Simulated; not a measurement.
# TlBr: what the settings do to the optical spectrum, part 2 of 2

Settings are changed, step by step, from a base run on TlBr.

DFT, PBEsol, plane-wave PAW, default files, scalar-relativistic, independent-particle optical response without local fields.

So far. Step 5 (Scissors of 1.2 eV): ε∞ goes from 6.87 to 5.75, the least direct gap goes from 1.73 to 2.93 eV, the onset goes from 1.78 to 2.93 eV and the main peak goes from 4.70 to 5.90 eV, at about the same cost.

### Step 6. Scissors of 1.6 eV (continued)

The runs together. The Im ε by photon energy; read off at these points:

| photon energy (eV) | base run | scissors of 1.6 eV |
| --- | --- | --- |
| 1.50 | 1.1e-4 | 0 |
| 2.00 | 0.735 | 0 |
| 2.50 | 1.34 | 0 |
| 3.00 | 3.31 | 0 |
| 3.50 | 4.78 | 0.604 |
| 4.00 | 8.39 | 1.10 |
| 4.50 | 12.7 | 3.04 |
| 4.70 | 15.1 | 3.58 |
| 5.00 | 13.0 | 4.43 |
| 5.50 | 7.32 | 7.73 |
| 6.00 | 4.91 | 11.6 |
| 6.30 | 4.35 | 15.1 |
| 6.50 | 5.04 | 14.2 |
| 7.00 | 3.64 | 7.76 |
| 7.50 | 2.72 | 5.50 |
| 8.00 | 1.58 | 4.64 |
| 8.40 | 3.65 | 4.21 |
| 8.50 | 3.39 | 3.84 |
| 9.00 | 2.90 | 3.13 |
| 9.50 | 3.16 | 1.55 |
| 10.00 | 1.84 | 3.65 |
| 10.50 | 1.33 | 2.87 |
| 11.00 | 1.16 | 3.44 |
| 11.50 | 1.55 | 1.99 |
| 12.00 | 1.41 | 1.41 |
| 12.50 | 1.21 | 1.18 |
| 13.00 | 1.60 | 1.54 |
| 13.50 | 2.14 | 1.46 |
| 14.00 | 1.21 | 1.22 |

ε∞ goes from 6.87 to 5.47, the least direct gap goes from 1.73 to 3.33 eV, the onset goes from 1.78 to 3.33 eV and the main peak goes from 4.70 to 6.30 eV, at about the same cost.

### Step 7. Scissors of 2 eV

input.yaml

```yaml
crystal:
  lattice:
    - [3.98, 0.0, 0.0]
    - [0.0, 3.98, 0.0]
    - [0.0, 0.0, 3.98]
  atoms:
    - { symbol: Tl, position: [0.0, 0.0, 0.0] }
    - { symbol: Br, position: [0.5, 0.5, 0.5] }
kpoints:
  mp_grid: { grid: [6, 6, 6] }
scf:
  occupations: { method: fixed }
hamiltonian:
  xc: pbesol
  pseudopotentials: { kind: paw }
output:
  optics:
    e_range: [0, 14]
    de: 0.05
    sigma: 0.1
    scissors: 2.0
    nscf_kmesh: { grid: [6, 6, 6] }
    bands: { spectra_wanted_up_to: 14 }
```

Launch:

```
$ dft run input.yaml --threads 4 --pin off --max-ram 8192MiB --backend cpu --events-out ev --progress --plain --runs-dir out
```

Numbers of over 12 decimals in the logs are rounded to 6 here.

The log of the run:

```text
[...]
Crystal: 2 atoms, lattice volume = 63.045 Å³
Basis set: ecut = 420 eV, 1237 PW (Γ)
Bands: 14, of which v1, the nominal top of the filled ones, is band 10 counted from 1 (9 counted from 0)
[...]
k-points: 20 of 216
[...]
SCF 1 converged in 9 iterations: F = -14033.685235 eV  dr2 = 8.20e-14
[...]
SCF converged after 9 iterations
Free energy (F): -14033.685235 eV
[...]
Fermi energy:    5.017182 eV
[...]
(head of the table of spectra)
# eps_inf(xx yy zz) = 5.234247 5.234247 5.234247
# eps_inf_bands = all
# eps_inf_summed_bands(xx yy zz) = 5.102755 5.102755 5.102755
# eps_inf_completed(xx yy zz) = 5.234247 5.234247 5.234247
# k_sum = mesh_cells
# eps2_relative_error = 0.0013
# eps_inf_relative_error = 0.0039
# f_sum_n_eff(xx yy zz) = 13.817492 13.817492 13.817492 of n_electrons = 20.000000
# f_sum_n_eff_momentum_only(xx yy zz) = 10.937816 10.937816 10.937816
# n_bands = 27
# n_bands_set_by = photon_energy
# valid_up_to_ev = 21.883679
# evaluated_top_ev = 39.750000
# all_electron_strengths = true
# band_completion = completed
# lanczos_steps = 8
# wanted_up_to_ev = 14.000000
# change_inside_cells = 0.0008 (estimated)
```

Wall time 5.1 s (4 threads of Intel Xeon at 2.70GHz, shared host); peak memory 0.5 GiB; 17 s of CPU time.

This step gave:

* electronic dielectric constant ε∞, mean over x, y and z (by symmetry where fewer were run): 5.234
* absorption onset, first axis (α over 10⁴ cm⁻¹, or the direct gap if that lies higher): 3.729 eV
* main peak of Im epsilon, first axis: 6.702 eV
* photocurrent from vertical transitions in a film 500 nm thick on a perfect mirror (two passes), AM1.5G, no front reflection, all carriers collected: 0.1363 mA/cm²
* least direct gap on the mesh: 3.729 eV
* bands summed: 27
* spectra valid up to: 21.88 eV
* electrons in the f-sum: 13.82

The runs together. The Im ε by photon energy; read off at these points:

| photon energy (eV) | base run | scissors of 2 eV |
| --- | --- | --- |
| 1.50 | 1.1e-4 | 0 |
| 2.00 | 0.735 | 0 |
| 2.50 | 1.34 | 0 |
| 3.00 | 3.31 | 0 |
| 3.50 | 4.78 | 1.1e-4 |
| 4.00 | 8.39 | 0.734 |
| 4.50 | 12.7 | 1.34 |
| 4.70 | 15.1 | 2.37 |
| 5.00 | 13.0 | 3.31 |
| 5.50 | 7.32 | 4.78 |
| 6.00 | 4.91 | 8.39 |
| 6.50 | 5.04 | 12.7 |
| 6.70 | 4.58 | 15.1 |
| 7.00 | 3.64 | 13.0 |
| 7.50 | 2.72 | 7.33 |
| 8.00 | 1.58 | 4.91 |
| 8.40 | 3.65 | 4.64 |
| 8.50 | 3.39 | 5.04 |
| 9.00 | 2.90 | 3.64 |
| 9.50 | 3.16 | 2.72 |
| 10.00 | 1.84 | 1.58 |
| 10.50 | 1.33 | 3.39 |
| 11.00 | 1.16 | 2.90 |
| 11.50 | 1.55 | 3.16 |
| 12.00 | 1.41 | 1.84 |
| 12.50 | 1.21 | 1.33 |
| 13.00 | 1.60 | 1.16 |
| 13.50 | 2.14 | 1.55 |
| 14.00 | 1.21 | 1.41 |

ε∞ goes from 6.87 to 5.23, the least direct gap goes from 1.73 to 3.73 eV, the onset goes from 1.78 to 3.73 eV and the main peak goes from 4.70 to 6.70 eV, at about the same cost.

### Step 8. The ladder

Times are for 4 threads of Intel Xeon at 2.70GHz, shared host. The runs compared:

| no. | run | least direct gap on the mesh (eV) | absorption onset, first axis (α over 10⁴ cm⁻¹, or the direct gap if that lies higher) (eV) | electronic dielectric constant ε∞, mean over x, y and z (by symmetry where fewer were run) | main peak of Im epsilon, first axis (eV) | time | memory (GiB) |
| --- | --- | --- | --- | --- | --- | --- | --- |
| 1 | spectrum | 1.729 | 1.780 | 6.866 | 4.702 | 4.5 s | 0.51 |
| 2 | scissors of 0.4 eV | 2.129 | 2.159 | 6.429 | 5.102 | 4.2 s | 0.51 |
| 3 | scissors of 0.8 eV | 2.529 | 2.544 | 6.061 | 5.502 | 4.1 s | 0.51 |
| 4 | scissors of 1.2 eV | 2.929 | 2.932 | 5.746 | 5.902 | 4.6 s | 0.50 |
| 5 | scissors of 1.6 eV | 3.329 | 3.329 | 5.474 | 6.302 | 5.4 s | 0.50 |
| 6 | scissors of 2 eV | 3.729 | 3.729 | 5.234 | 6.702 | 5.1 s | 0.50 |

### Step 9. Summary of results

* electronic dielectric constant ε∞, mean over x, y and z (by symmetry where fewer were run) (independent particles): 6.87
* absorption onset, first axis (α over 10⁴ cm⁻¹, or the direct gap if that lies higher): 1.78 eV
* main peak of Im epsilon, first axis: 4.70 eV
* photocurrent from vertical transitions in a film 500 nm thick on a perfect mirror (two passes), AM1.5G, no front reflection, all carriers collected: 19.7 mA/cm²

In words: ε∞ moves most in “scissors of 2 eV” (-24 %), “scissors of 1.6 eV” (-20 %) and “scissors of 1.2 eV” (-16 %). The absorption coefficient passes 10⁴ cm⁻¹ at 1.78 eV, inside the visible range. Across the runs of step 8 the least direct gap on the mesh runs from 1.73 eV (spectrum) to 3.73 eV (scissors of 2 eV). Excitons and phonon-assisted transitions are missing, and so are local fields; PBEsol gaps are as a rule too small, which pulls the onset down and ε∞ up, while the missing spin-orbit coupling works the other way with such heavy atoms. In the base run ε includes the program's bounded estimate of what the bands above those summed add. Spin-orbit coupling is left out although heavy atoms are present.

[Logs are printed without paths, hosts, clocks, repeated set-up lines and the standing remarks that a program may print on its own settings, such as how far it seeks lower states.]

[Hosts, paths, dates, database ids (printed as entryN), source tags and the programs' standing remarks are cut or masked in the printed files.]
